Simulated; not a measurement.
# H_i (bond centre, by O) in Al2O3 (R-3c): charge-transition levels and formation energies

Charge states of H_i (bond centre, by O) in Al2O3 (R-3c), set against the band edges. Model: a cell of 80 host atoms with 1 H put in.

Main program and level: unnamed code; place-levels on PBEsol runs: charge-transition levels and formation energies with image-charge correction and potential alignment at the atomic sites.

**What experiment says.**

“Multi-petahertz electron interference in Cr:Al2O3 solid-state material” (2018, pmc:5906618) quotes from earlier work for Al2O3, alpha (corundum) (high-purity reference sample): band gap (optical band gap of host from absorption) 8.7 eV [literature value quoted for a high-purity sample; optical absorption edge, temperature …].

### Step 1. The structure

The cell holds 81 atoms: 32 Al, 48 O and 1 H. Cell: a = 10.280 Å, b = 10.280 Å, c = 10.280 Å, α = 55.3°, β = 55.3°, γ = 55.3°. It derives from Al2O3 (space group R-3c). Nearest the centre at fractional (0.526, 0.352, 0.449): H81 at 0.00 Å, Al2 at 0.93 Å, O49 at 0.93 Å, O18 at 2.13 Å, O47 at 2.19 Å, O26 at 2.24 Å, Al53 at 2.24 Å, O20 at 2.24 Å.

As a file:

```xyz
81
Lattice="4.7739 2.7562 8.6765 -4.7739 2.7562 8.6765 0.0000 -5.5124 8.6765" Properties=species:S:1:pos:R:3 pbc="T T T"
Al    0.0000    0.0000    8.4326
Al    0.0000    0.0000   11.0896
Al    0.0000    0.0000    1.9252
Al    0.0000    0.0000    4.5822
O     0.9268   -1.3781    5.4228
O     1.6569    0.1136    7.5920
O    -1.6569   -0.1136    5.4228
O     0.7301    1.4917    5.4228
O    -0.7301   -1.4917    7.5920
O    -0.9268    1.3781    7.5920
Al    0.0000   -2.7562   12.7708
Al    0.0000   -2.7562   15.4279
Al    0.0000   -2.7562    6.2634
Al    0.0000   -2.7562    8.9205
O     0.9268   -4.1343    9.7611
O     1.6569   -2.6426   11.9302
O    -1.6569   -2.8698    9.7611
O     0.7301   -1.2645    9.7611
O    -0.7301   -4.2479   11.9302
O    -0.9268   -1.3781   11.9302
Al   -2.3869    1.3781   12.7708
Al   -2.3869    1.3781   15.4279
Al   -2.3869    1.3781    6.2634
Al   -2.3869    1.3781    8.9205
O    -1.4601    0.0000    9.7611
O    -0.7301    1.4917   11.9302
O    -4.0438    1.2645    9.7611
O    -1.6569    2.8698    9.7611
O    -3.1170   -0.1136   11.9302
O    -3.3137    2.7562   11.9302
Al   -2.3869   -1.3781   17.1091
Al   -2.3869   -1.3781   19.7662
Al   -2.3869   -1.3781   10.6017
Al   -2.3869   -1.3781   13.2588
O    -1.4601   -2.7562   14.0994
O    -0.7301   -1.2645   16.2685
O    -4.0438   -1.4917   14.0994
O    -1.6569    0.1136   14.0994
O    -3.1170   -2.8698   16.2685
O    -3.3137    0.0000   16.2685
Al    2.3869    1.3781   12.7708
Al    2.3869    1.3781   15.4279
Al    2.3869    1.3781    6.2634
Al    2.3869    1.3781    8.9205
O     3.3137    0.0000    9.7611
O     4.0438    1.4917   11.9302
O     0.7301    1.2645    9.7611
O     3.1170    2.8698    9.7611
O     1.6569   -0.1136   11.9302
O     1.4601    2.7562   11.9302
Al    2.3869   -1.3781   17.1091
Al    2.3869   -1.3781   19.7662
Al    2.3869   -1.3781   10.6017
Al    2.3869   -1.3781   13.2588
O     3.3137   -2.7562   14.0994
O     4.0438   -1.2645   16.2685
O     0.7301   -1.4917   14.0994
O     3.1170    0.1136   14.0994
O     1.6569   -2.8698   16.2685
O     1.4601    0.0000   16.2685
Al    0.0000    2.7562   17.1091
Al    0.0000    2.7562   19.7662
Al    0.0000    2.7562   10.6017
Al    0.0000    2.7562   13.2588
O     0.9268    1.3781   14.0994
O     1.6569    2.8698   16.2685
O    -1.6569    2.6426   14.0994
O     0.7301    4.2479   14.0994
O    -0.7301    1.2645   16.2685
O    -0.9268    4.1343   16.2685
Al    0.0000    0.0000   21.4474
Al    0.0000    0.0000   24.1045
Al    0.0000    0.0000   14.9400
Al    0.0000    0.0000   17.5970
O     0.9268   -1.3781   18.4376
O     1.6569    0.1136   20.6068
O    -1.6569   -0.1136   18.4376
O     0.7301    1.4917   18.4376
O    -0.7301   -1.4917   20.6068
O    -0.9268    1.3781   20.6068
H     0.8281   -0.0562   11.5101
```

Screening for the image-charge correction: ε∞ = (3.30, 3.30, 3.26), ε0 = (9.72, 9.72, 11.81), computed on the host (DFPT, PBEsol).

The cell's shortest repeat is 9.5 Å.

### Step 2. The runs of each charge state

A transition level is the Fermi level at which two charge states cost the same, so each charge needs its own total energy, at its own relaxed structure.

The atoms start from small random displacements. Forces are taken at one point at (¼, ¼, ¼). The cell holds 1 electron more than the neutral one, with a uniform background that keeps it neutral on the whole.

One state's input; the others differ in charge, spin, start and seed, and in occupations where the table says so.

Input file qm1.relax/input.yaml:

```yaml
crystal:
  lattice:
    - [2.38693371, 1.37809682, 4.33826903]
    - [-2.38693371, 1.37809682, 4.33826903]
    - [0.0, -2.75619364, 4.33826903]
  atoms:
    - { symbol: Al, position: [0.64792089, 0.64792089, 0.64792089] }
    - { symbol: Al, position: [0.85207911, 0.85207911, 0.85207911] }
    - { symbol: Al, position: [0.14792089, 0.14792089, 0.14792089] }
    - { symbol: Al, position: [0.35207911, 0.35207911, 0.35207911] }
    - { symbol: O, position: [0.44414023, 0.05585977, 0.75] }
    - { symbol: O, position: [0.94414023, 0.25, 0.55585977] }
    - { symbol: O, position: [0.05585977, 0.75, 0.44414023] }
    - { symbol: O, position: [0.75, 0.44414023, 0.05585977] }
    - { symbol: O, position: [0.25, 0.55585977, 0.94414023] }
    - { symbol: O, position: [0.55585977, 0.94414023, 0.25] }
  supercell: [2, 2, 2]
  defects:
    - { interstitial: { symbol: H, position: [0.525524, 0.35206, 0.448988] } }
total_charge: -1
basis:
  ecutwfc: 420
  xc_grid: 2
hamiltonian:
  xc: pbesol
kpoints:
  mp_grid: { grid: [1, 1, 1], shift: [0.25, 0.25, 0.25] }
scf:
  occupations: { method: fixed }
  max_iter: 80
output:
  forces: true
  charged_corrections: { epsilon: [3.3, 3.3, 3.26], static_epsilon: [9.72, 9.72, 11.81] }
relax:
  f_tol: 0.02
  max_steps: 80
  random_displacement: { seed: 7571 }
checkpoint:
  write: "../qm1.relax.run"
  compress: false
  write_wavefunctions: true
  write_every: 100000
```

Command:

```
> dft run input.yaml --threads 2 --pin off --max-ram 3768MiB --backend cpu --events-out ev --progress --plain --runs-dir out
```

The run of this state that the levels use, under PBEsol:

Input file qm1.point/input.yaml:

```yaml
crystal:
  checkpoint: "../qm1.relax.run"
  host: checkpoint
total_charge: -1
basis:
  ecutwfc: 420
  xc_grid: 2
hamiltonian:
  xc: pbesol
kpoints:
  mp_grid: { grid: [1, 1, 1], shift: [0.25, 0.25, 0.25] }
scf:
  occupations: { method: fixed }
  max_iter: 80
output:
  forces: true
  eigenvalues: true
  charged_corrections:
    epsilon: [3.3, 3.3, 3.26]
    static_epsilon: [9.72, 9.72, 11.81]
    defect_position: [0.525524, 0.35206, 0.448988]
  eigenstates: { localisation: true }
  populations: true
  band_densities: [{ bands: [v1, v1] }, { bands: [c1, c1] }]
  write_density: true
  write_potential: true
  volumetric_format: npy
checkpoint:
  read: "../qm1.relax.run"
  write: "../qm1.point.run"
  compress: false
  write_wavefunctions: false
  write_every: 100000
```

Relaxations under PBEsol at one point at (¼, ¼, ¼); times on 2 threads of Arm Neoverse V2, shared host:

```
charge  moment (μB)  occupations    outcome  steps  largest displacement against the far atoms (Å)     time
    −1            0        fixed  converged     16                                            1.72  3.1 min
     0            1        fixed  converged     14                                            1.71  6.1 min
    +1            0        fixed  converged     12                                            1.30  2.4 min
```

Single points under PBEsol at one point at (¼, ¼, ¼); times on 2 threads of Arm Neoverse V2, shared host:

```
charge  moment (μB)  occupations    outcome  time
    −1            0        fixed  converged  16 s
     0            1        fixed  converged  39 s
    +1            0        fixed  converged  16 s
```

Distances (Å) from H81 to the nearest atoms after relaxation with PBEsol:

```
charge  moment (μB)       1.       2.       3.       4.      5.      6.
    −1            0  Al 1.67  Al 1.67   O 2.13   O 2.13  O 2.13  O 2.13
     0            1  Al 1.92  Al 1.93   O 2.03   O 2.03  O 2.04  O 2.04
    +1            0   O 1.02   O 1.67  Al 2.02  Al 2.12  O 2.17  O 2.29
```

### Step 3. Levels against the band edges, PBEsol

A charged cell interacts with its images and the background, and its potential has another zero than the host's. place-levels removes the first by a point-charge model, screened by the static dielectric constant since the ions have relaxed around the charge, and the second by comparing potentials at atoms far from the defect.

The host is a run of the defect-free crystal in the same cutoffs, grids and k-points, so that basis and sampling errors cancel in part in the differences. The host is run in a cell of 10 atoms on a matching mesh. Its band edges are searched through the zone by a band path, so the gap is smaller than, or equal to, that on the mesh. Chemical potentials are energies per atom of H (H2 molecule), run with the same functional and cutoff.

Input file levels.point.yaml:

```yaml
host:
  run: host.point.run
states: [qm1.point.run, q0_M1.point.run, qp1.point.run]
geometry_from:
  qm1.point.run: qm1.relax.run
  q0_M1.point.run: q0_M1.relax.run
  qp1.point.run: qp1.relax.run
  host.point.run: host.relax.run
chemical_potentials:
  H:
    energy: -15.609288
    dataset: "<sha256 of the dataset>"
```

Command:

```
> dft place-levels levels.point.yaml -- --threads 2 --pin off --max-ram 3768MiB
```

Numbers of over 12 decimals in the logs are rounded to 6 here.

Output:

```text
[... repeated set-up lines and file paths are left out, and long positions are rounded to six places ...]
(+1/0) 4.788 eV above the valence edge, 1.239 eV under the conduction edge; not on the lower envelope
(0/-1) 3.713 eV above the valence edge, 2.315 eV under the conduction edge; not on the lower envelope
(+1/-1) 4.251 eV above the valence edge, 1.777 eV under the conduction edge: charges between them are lowest nowhere
formation energy of charge +1: -1.411 eV with the Fermi level at the valence edge
formation energy of charge 0: +3.377 eV with the Fermi level at the valence edge
formation energy of charge -1: +7.090 eV with the Fermi level at the valence edge
  edges by pbesol, gap 6.028 eV; the host is sampled to repeats of 9.55 Å
  the defect's cells are sampled to repeats of 9.55 Å, like sampling
  charge +1: -43855.0330 eV with its correction of +0.240 eV, at epsilon [9.72, 9.72, 11.81], aligned at sites: +0.0122 eV, mean over 28 atomic sites at or beyond 4.77 Å from the defect at [0.5255, 0.3521, 0.4490], with +0.000000 for the charge's moments and [...]
  charge 0: +0.000 eV for its dipole among its images, +0.000 omitted
  charge -1: -43831.4406 eV with its correction of +0.131 eV, at epsilon [9.72, 9.72, 11.81], aligned at sites: +0.0966 eV, mean over 28 atomic sites at or beyond 4.77 Å from the defect at [0.5255, 0.3521, 0.4490], with -0.004511 for the charge's moments and [...]
  of states[2] (qp1.point.run): how wide its charge is, is not read beside other atoms or cores, and a band state would take no correction. [...]
  of states[1] (q0_M1.point.run): stability_check_not_made
  of states[0] (qm1.point.run): how wide its charge is, is not read beside other atoms or cores, and a band state would take no correction. [...]
```

It took 0.18 s on 2 threads of Arm Neoverse V2, shared host.

Under PBEsol the gap is 6.03 eV, (+1/0) 4.79, (0/−1) 3.71 eV; the steps are inverted, so the lowest state changes at (+1/−1) 4.25 eV.

Levels between the charges placed, in eV above the valence top:

```
        gap (eV)  (+1/0)  (0/−1)
PBEsol      6.03    4.79    3.71
```

Corrections by state:

```
charge  moment (μB)  image terms and alignment (eV)  band filling (eV)                                ε used  over the lowest of its charge, as the program ranks them, band filling apart (eV)
    +1          0.0                           0.240                  -  principal values (9.72, 9.72, 11.81)                                                                              0.000
     0          1.0                           0.000                  -                                     -                                                                              0.000
    −1          0.0                           0.131                  -  principal values (9.72, 9.72, 11.81)                                                                              0.000
```

From the program's caveats on the states, each cut to its opening words:

- charge +1, −1: how wide its charge is, is not read beside other atoms or cores, and a band state would take no correction
- charge +1: its displacements don't fall off away from the defect: farther atoms stand 0.014 Å off the host's places
- charge 0 (1 μB): flagged: stability check not made
- charge −1: the far atoms show a dipole or second moment of the defect's charge, for which the correction takes or leaves out 0.121 eV: further moments aren't read, and [...]
- charge −1: its displacements don't fall off away from the defect: farther atoms stand 0.025 Å off the host's places

The host's formation energy from the elements is -3.094 eV per atom; it sets how far the chemical potentials can move.

Limit set by the element alone; other compounds of these elements are not counted. Chemical potentials from the elements' reference states: Al 0.00 eV, O -5.16 eV, H 0.00 eV. Formation energies (Al-rich), with the Fermi level at the valence top and at the conduction bottom (gap 6.03 eV):

```
charge  at valence top (eV)  at conduction bottom (eV)  correction included (eV)
    +1                -1.41                       4.62                      0.24
     0                 3.38                       3.38                      0.00
    −1                 7.09                       1.06                      0.13
```

Fermi level (eV), lowest formation energy (eV) and a bar from the least value:
```
     0.00      -1.41 
     0.55      -0.86 ####
     1.10      -0.32 ########
     1.64       0.23 ############
     2.19       0.78 ################
     2.74       1.33 ####################
     3.29       1.88 ########################
     3.84       2.43 ############################
     4.39       2.71 ##############################
     4.93       2.16 ##########################
     5.48       1.61 ######################
     6.03       1.06 ##################
```

Limit set by the element alone; other compounds of these elements are not counted. Chemical potentials from the elements' reference states: O 0.00 eV, Al -7.73 eV, H 0.00 eV. Formation energies (O-rich), with the Fermi level at the valence top and at the conduction bottom (gap 6.03 eV):

```
charge  at valence top (eV)  at conduction bottom (eV)  correction included (eV)
    +1                -1.41                       4.62                      0.24
     0                 3.38                       3.38                      0.00
    −1                 7.09                       1.06                      0.13
```

| Fermi level (eV) | lowest formation energy (eV) |
| --- | --- |
| 0.00 | -1.41 |
| 0.55 | -0.86 |
| 1.10 | -0.32 |
| 1.64 | 0.23 |
| 2.19 | 0.78 |
| 2.74 | 1.33 |
| 3.29 | 1.88 |
| 3.84 | 2.43 |
| 4.39 | 2.71 |
| 4.93 | 2.16 |
| 5.48 | 1.61 |
| 6.03 | 1.06 |

### Step 4. Placing the levels, LDA

LDA on the same structure is run to see how far the result rests on the functional, though not on the errors that semilocal functionals share.

Input file qm1.lda/input.yaml:

```yaml
crystal:
  checkpoint: "../qm1.relax.run"
  host: checkpoint
total_charge: -1
basis:
  ecutwfc: 420
  xc_grid: 2
hamiltonian:
  xc: lda
kpoints:
  mp_grid: { grid: [1, 1, 1], shift: [0.25, 0.25, 0.25] }
scf:
  occupations: { method: fermi_dirac, width: 0.01 }
  max_iter: 80
output:
  forces: true
  eigenvalues: true
  charged_corrections:
    epsilon: [3.3, 3.3, 3.26]
    static_epsilon: [9.72, 9.72, 11.81]
    defect_position: [0.525524, 0.35206, 0.448988]
checkpoint:
  write: "../qm1.lda.run"
  compress: false
  write_wavefunctions: false
  write_every: 100000
```

Elapsed: 23 s, on 2 threads; peak memory 1.2 GiB.

Input file levels.lda.yaml:

```yaml
host:
  run: host.lda.run
states: [qm1.lda.run, q0_M1.lda.run, qp1.lda.run]
geometry_from:
  qm1.lda.run: qm1.relax.run
  q0_M1.lda.run: q0_M1.relax.run
  qp1.lda.run: qp1.relax.run
  host.lda.run: host.relax.run
chemical_potentials:
  H:
    energy: -15.478237
    dataset: "<sha256 of the dataset>"
```

Command:

```
> dft place-levels levels.lda.yaml -- --threads 2 --pin off --max-ram 3768MiB
```

Output:

```text
[...]
formation energy of charge +1: -1.688 eV with the Fermi level at the valence edge
formation energy of charge 0: +3.235 eV with the Fermi level at the valence edge
formation energy of charge -1: +6.966 eV with the Fermi level at the valence edge
  edges by lda, gap 6.074 eV; the host is sampled to repeats of 9.55 Å
[... the lines on each state left out ...]
```

Elapsed: 0.17 s, on 2 threads.

Under LDA the gap is 6.07 eV, (+1/0) 4.92, (0/−1) 3.73 eV; the steps are inverted, so the lowest state changes at (+1/−1) 4.33 eV; the stage before (PBEsol) gave a gap of 6.03 eV and levels within 0.13 eV of these.

### Step 5. The ladder

Levels between neighbouring charges, in eV above each run's own valence top:

```
                                     gap (eV)  (+1/0)  (0/−1)  CPU time a state at this stage (restarts are quicker than cold starts)
                  PBEsol, (¼, ¼, ¼)      6.03    4.79    3.71                                                                    47 s
LDA on PBEsol structures, (¼, ¼, ¼)      6.07    4.92    3.73                                                                    62 s
```

### Step 6. What came out

```
gap of the host                                                          : 6.03 eV (PBEsol)
level (plus 1/0)                                                         : 4.79 eV above the valence top, not a change between lowest states
level (0/minus 1)                                                        : 3.71 eV above the valence top, not a change between lowest states
level (plus 1/minus 1)                                                   : 4.25 eV above the valence top
lowest of the charges placed, just above the valence top (0.02 eV)       : +1
lowest of the charges placed, just below the conduction bottom (0.02 eV) : −1
lowest formation energy at mid-gap of the charges run, Al-rich           : 1.60 eV
lowest formation energy at mid-gap of the charges run, O-rich            : 1.60 eV
```

What this shows: Of the charges placed (−1, 0 and +1), the lowest changes at 4.25 eV (+1/−1) above the valence top, in a gap of 6.03 eV. (+1/−1) passes over charge 0, which lies 0.54 eV above the two there; a lower structure or spin state of it, if missed, would change that. Charges above +1 and below −1 were not placed, so these runs say nothing of levels that involve them. States placed: +1 at 0 μB; 0 at 1 μB; −1 at 0 μB. Other spin states or structures, where not listed, weren't placed. At charge −1, 0 and +1 the atom put in ends up to 1.7 Å from its starting place, so the name tells the start alone and the levels can join different sites. H is taken at its element; compounds, which aren't counted here, bound the chemical potentials and would shift these formation energies. What this leaves open: one k-point off the zone centre stands for the whole zone; PBEsol makes the gap too small and tends to spread out bound carriers; where a gas molecule sets a chemical potential or the host's formation energy, its binding is uncorrected.

Computed beside measured:

| quantity | measured | PBEsol | LDA |
| --- | --- | --- | --- |
| band gap (least gap of the host; the measured gap is an optical one, which needn't be the least gap) (eV) | 8.7 | 6.03 (-2.67 eV) | 6.07 (-2.63 eV) |

Measured values from pmc:5906618 (2018).

How well it matches: For the band gap, of the levels listed nearest comes LDA (-2.63 eV, a clear miss) and farthest PBEsol (-2.67 eV, a clear miss). Local and semilocal functionals usually give gaps below the measured ones. An optical gap can lie under the band gap by the exciton's binding. Zero-point and thermal motion shift the measured gap.

[Logs are printed without paths, hosts, clocks, repeated set-up lines and the standing remarks that a program may print on its own settings, such as how far it seeks lower states.]

[Hosts, paths, dates, database ids (printed as entryN), source tags and the programs' standing remarks are cut or masked in the printed files.]

[Where a table of states has a column of steps, it counts the stored structures, which are thinned; the runs took as many ionic steps or more.]

[A defect's name tells the site on which it was built; relaxed atoms can leave that site.]

[For some hosts the program warned that the k-mesh of the response run may be too coarse for force constants and the static dielectric constant; such warnings are not shown here.]
